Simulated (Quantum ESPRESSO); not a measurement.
# GaN (F-43m): functionals and potentials for phonons, part 4 of 4

How much do the vibrations of GaN (F-43m) move from one level of theory to another?

Quantum ESPRESSO 7.5; DFT LDA, scalar-relativistic, plane waves, PseudoDojo norm-conserving pseudopotentials.

So far, mean static dielectric tensor (ions relaxed, fixed cell): step 6 (modes with the sum rule) 10.1; step 11 (PBE PseudoDojo norm-conserving, cell volume +6.7 %) 11.0.

### Step 15. Zone-centre response, rVV10, GBRV ultrasoft

Level of this step: DFT rVV10, scalar-relativistic, plane waves, GBRV ultrasoft pseudopotentials (Quantum ESPRESSO).

It starts from a fresh copy of the ground state of step 14.

Input file ph.in:

```
phonons
&inputph
   prefix = 'x'
   outdir = './tmp'
   fildyn = 'g.dyn'
   tr2_ph = 1.0d-18
   epsil = .true.
/
0.000000000000 0.000000000000 0.000000000000
```

Started as:

```sh
> OMP_NUM_THREADS=1 mpirun -n 4 ph.x -nk 4 -in ph.in > ph.out
```

Output:

```text
[banners, grids, parts of the stress and lines that vanish by symmetry left out]
[banner, memory and clock lines left out]
Program PHONON v.7.5

[...]
Exchange-correlation= RVV10
                           (   1   4  13   4  26   0   0)
[...]
kinetic-energy cut-off    =      45.0000  Ry
     charge density cut-off    =     270.0000  Ry
     convergence threshold     =      1.0E-18
[...]
Exchange-correlation= RVV10
                           (   1   4  13   4  26   0   0)
[...]
q = (   0.0000000   0.0000000   0.0000000 )
     25 Sym.Ops. (with q -> -q+G )
     G cutoff =  255.5657  (  12039 G-vectors)     FFT grid: ( 32, 32, 32)
     G cutoff =  170.3771  (   6615 G-vectors)  smooth grid: ( 27, 27, 27)
     number of k points=    72
[...]
Mode symmetry, T_d (-43m)  point group:
[...]
Dielectric constant
[...]
End of electric fields calculation
          Dielectric constant in cartesian axis
[...]
Ey  (        0.00000        2.70886        0.00000 )
      Ez  (        0.00000        0.00000        2.70886 )
           atom    2  N     Mean Z*:       -2.70552
      Ex  (       -2.70552        0.00000        0.00000 )
      Ey  (        0.00000       -2.70552       -0.00000 )
      Ez  (        0.00000       -0.00000       -2.70552 )
          Effective charges Sum: Mean:        0.00333
[...]
Effective charges (d Force / dE) in cartesian axis with asr applied:
           atom    1  Ga    Mean Z*:        2.70719
[...]
atom    2  N     Mean Z*:       -2.70719
[...]
q = (    0.000000000   0.000000000   0.000000000 )
[...]
freq (    1) =      -1.206541 [THz] =     -40.245867 [cm-1]
     freq (    2) =      -1.206541 [THz] =     -40.245867 [cm-1]
     freq (    3) =      -1.206541 [THz] =     -40.245867 [cm-1]
     freq (    4) =      15.283820 [THz] =     509.813356 [cm-1]
     freq (    5) =      15.283820 [THz] =     509.813356 [cm-1]
     freq (    6) =      15.283820 [THz] =     509.813356 [cm-1]
[...]
Mode symmetry, T_d (-43m)  point group:
     freq (   1-   3) =        -40.2  [cm-1]   --> T_2  G_15 P_4   I+R
     freq (   4-   6) =        509.8  [cm-1]   --> T_2  G_15 P_4   I+R
```

Elapsed: 3.3 min, on 4 MPI ranks of Arm Neoverse V1, shared host.

Numbers from this step:

* miss of the charge sum rule: 0.003340 e
* largest acoustic frequency at the zone centre before the sum rule: -40.25 cm⁻¹
* highest optical zone-centre mode (no LO-TO term): 509.8 cm⁻¹
* lowest optical zone-centre mode: 509.8 cm⁻¹
* mean high-frequency dielectric constant: 6.406
* largest Born charge in size (third of the trace): 2.709 e

Born charge (rows field, columns displacement), before the sum rule (e), principal values of the symmetric part by kind of site:

```csv
atom,atoms with these values,low,middle,high,mean
Ga1,1,2.71,2.71,2.71,2.71
N2,1,-2.71,-2.71,-2.71,-2.71
```

In full for N2:

```
-2.71  0.00  0.00
 0.00 -2.71  0.00
 0.00  0.00 -2.71
```

The acoustic modes at Γ come out as far as 40.2 cm⁻¹ from zero, where they should vanish, a sizeable error of basis and grid or of the response kernel of this functional; the Born charges miss their sum rule by 0.0033 e, which is good.

### Step 16. Modes with the sum rule, rVV10, GBRV ultrasoft

Input file dynmat.in:

```
&input
   fildyn = 'g.dyn'
   asr = 'simple'
   fileig = 'dynmat.eig'
   lperm = .true.
/
```

Started as:

```sh
> dynmat.x -in dynmat.in > dynmat.out
```

Output:

```text
[banners, grids, parts of the stress and lines that vanish by symmetry left out]
[banner, memory and clock lines left out]
Program DYNMAT v.7.5

     Reading Dynamical Matrix from file g.dyn
     ...Force constants read
     ...epsilon and Z* read
     A direction for q was not specified:TO-LO splitting will be absent

     Polarizability (A^3 units)
     multiply by 0.356896 for Clausius-Mossotti correction
        10.296437    0.000000   -0.000000
         0.000000   10.296437   -0.000000
[...]
IR activities are in (D/A)^2/amu units

# mode   [cm-1]    [THz]      IR
    1     -0.00   -0.0000    0.0000
    2     -0.00   -0.0000    0.0000
    3     -0.00   -0.0000    0.0000
    4    510.24   15.2967   14.4966
    5    510.24   15.2967   14.4966
    6    510.24   15.2967   14.4966

Electronic dielectric permittivity tensor (relative, adimensional)
[...]
... with zone-center polar mode contributions
[...]
0.000000   11.367509    0.000000
         0.000000    0.000000   11.367509
```

Elapsed: 0.46 s, on 1 thread.

Numbers from this step:

```
highest optical zone-centre mode (no LO-TO term) : 510.2 cm⁻¹
lowest optical zone-centre mode                  : 510.2 cm⁻¹
mean static dielectric constant                  : 11.37
```

Unit eigenvectors of the mass-weighted matrix after the sum rule; no LO-TO term. Modes at Γ, with each element's share of the kinetic energy:

```csv
mode,frequency (cm⁻¹),symmetry,Ga %,N %
1,0.0,acoustic,83,17
2,0.0,acoustic,83,17
3,0.0,acoustic,83,17
4,510.2,T2,17,83
5,510.2,T2,17,83
6,510.2,T2,17,83
```

With rVV10 and GBRV ultrasoft the highest optical mode lies at 510 cm⁻¹, -7.9 % from the first level, in a cell 8.4 % larger.

### Step 17. A frozen mode, rVV10, GBRV ultrasoft

The atoms are moved along one mode, by 0.015 Å at most in any Cartesian component, and the restoring forces give its frequency without the response code: a check of the response kernel of this functional.

Input file frozen.in:

```
&control
   calculation = 'scf'
   prefix = 'x'
   outdir = './tmp'
   pseudo_dir = './pseudo'
   tprnfor = .true.
/
&system
   ibrav = 0
   nat = 2
   ntyp = 2
   ecutwfc = 45.0
   ecutrho = 270.0
   input_dft = 'rvv10'
   occupations = 'fixed'
   nbnd = 14
/
&electrons
   conv_thr = 1.0d-11
   mixing_beta = 0.7
   electron_maxstep = 100
/
ATOMIC_SPECIES
 Ga     69.7230  Ga.upf
 N      14.0070  N.upf
CELL_PARAMETERS angstrom
    -2.287364651    0.000000000    2.287364651
     0.000000000    2.287364651    2.287364651
    -2.287364651    2.287364651    0.000000000
ATOMIC_POSITIONS crystal
 Ga     0.000658720  -0.000658720   0.000658720
 N      0.746721117   0.753278883   0.746721117
K_POINTS automatic
 12 12 12 0 0 0
```

Started as:

```sh
> OMP_NUM_THREADS=1 mpirun -n 4 pw.x -nk 4 -in frozen.in > frozen.out
```

Output:

```text
[banners, grids, parts of the stress and lines that vanish by symmetry left out]
[banner, memory and clock lines left out]
Program PWSCF v.7.5

[...]
Exchange-correlation= RVV10
                           (   1   4  13   4  26   0   0)
[...]
kinetic-energy cutoff     =      45.0000  Ry
     charge density cutoff     =     270.0000  Ry
     scf convergence threshold =      1.0E-11
[...]
Exchange-correlation= RVV10
                           (   1   4  13   4  26   0   0)
[...]
4 Sym. Ops. (no inversion) found
[...]
number of k points=   280
[...]
End of self-consistent calculation
[...]
highest occupied, lowest unoccupied level (ev):    10.1864   11.5005
!    total energy              =    -435.84736695 Ry
[...]
convergence has been achieved in  12 iterations
[...]
atom    1 type  1   force =     0.00782289   -0.00000000    0.00000000
     atom    2 type  2   force =    -0.00782289    0.00000000   -0.00000000
     Total force =     0.011063     Total SCF correction =     0.000000

     XML data file, charge density, pseudopotentials, collected wavefunctions
```

Run time: 22 s. Hardware: 4 MPI ranks.

Numbers from this step:

| Quantity | Value |
| --- | --- |
| gap on the k-mesh | 1.314 eV |
| frequency from the forces | 510.2 cm⁻¹ |
| frequency from linear response | 510.2 cm⁻¹ |

The forces give 510.2 cm⁻¹ against 510.2 cm⁻¹ from linear response after the sum rule and 509.8 cm⁻¹ before it.

### Step 18. The ladder

Simple sum rule. Levels:

```csv
functional,potentials,ecutwfc (Ry),k mesh,volume (Å³/atom),pressure (GPa),gap (eV),optical mode 1 (cm⁻¹),optical mode 2 (cm⁻¹),optical mode 3 (cm⁻¹),mean ε∞,CPU time (s)
LDA,PseudoDojo norm-conserving,84,12x12x12,11.04,0.01,2.01,553.9,553.9,553.9,5.765,868.2
PBE,PseudoDojo norm-conserving,84,12x12x12,11.77,0.01,1.574,517.6,517.6,517.6,6.179,967.7
rVV10,GBRV ultrasoft,45,12x12x12,11.97,-0.42,1.349,510.2,510.2,510.2,6.406,820.5
```

### Step 19. What came out

| Item | Value |
| --- | --- |
| space group after relaxation | F-43m |
| volume per atom | 11.0 Å³ |
| gap on the k-mesh | 2.01 eV |
| highest optical zone-centre mode (no LO-TO term) | 553.9 cm⁻¹ |
| highest mode moved by the LO-TO term | 734.0 cm⁻¹ |
| mean high-frequency dielectric constant | 5.76 |
| largest Born charge in size (third of the trace) | 2.65 e |
| mean static dielectric constant | 10.1 |
| imaginary optical modes at the zone centre, first level (no q mesh in this session) | none |
| highest listed optical mode, LDA with PseudoDojo NC | 553.9 cm⁻¹ |
| highest listed optical mode, PBE with PseudoDojo NC | 517.6 cm⁻¹ |
| highest listed optical mode, rVV10 with GBRV ultrasoft | 510.2 cm⁻¹ |

Counted from their means, the levels span 8.0 % in volume and 8.3 % in the highest listed mode. Levels with a larger cell give a softer mode. ε∞ runs from 5.765 to 6.406 over the levels. At the LDA level the optical modes of GaN (F-43m) at the zone centre (no LO-TO term) lie at 554 cm⁻¹. Along the directions run, the highest mode that the macroscopic field moves lies at 734 cm⁻¹. Lattice motion raises the mean dielectric constant from 5.764 to 10.12. The Born charge of Ga is 2.645 e against a formal charge of +3, somewhat under it. The Lyddane-Sachs-Teller relation holds: (ωLO/ωTO)² is 1.76 and ε₀/ε∞ is 1.76. These are harmonic frequencies at zero temperature: anharmonic shifts and linewidths and thermal expansion are left out. The structure comes from a database and need not be the phase that is stable at ambient conditions.

[Host names and launcher messages were left out of these logs when they were recorded.]

[Logs are printed without paths, hosts, clocks, repeated set-up lines and the standing remarks that a program may print on its own settings, such as how far it seeks lower states.]

[Hosts, paths, dates, database ids (printed as entryN), source tags and the programs' standing remarks are cut or masked in the printed files.]
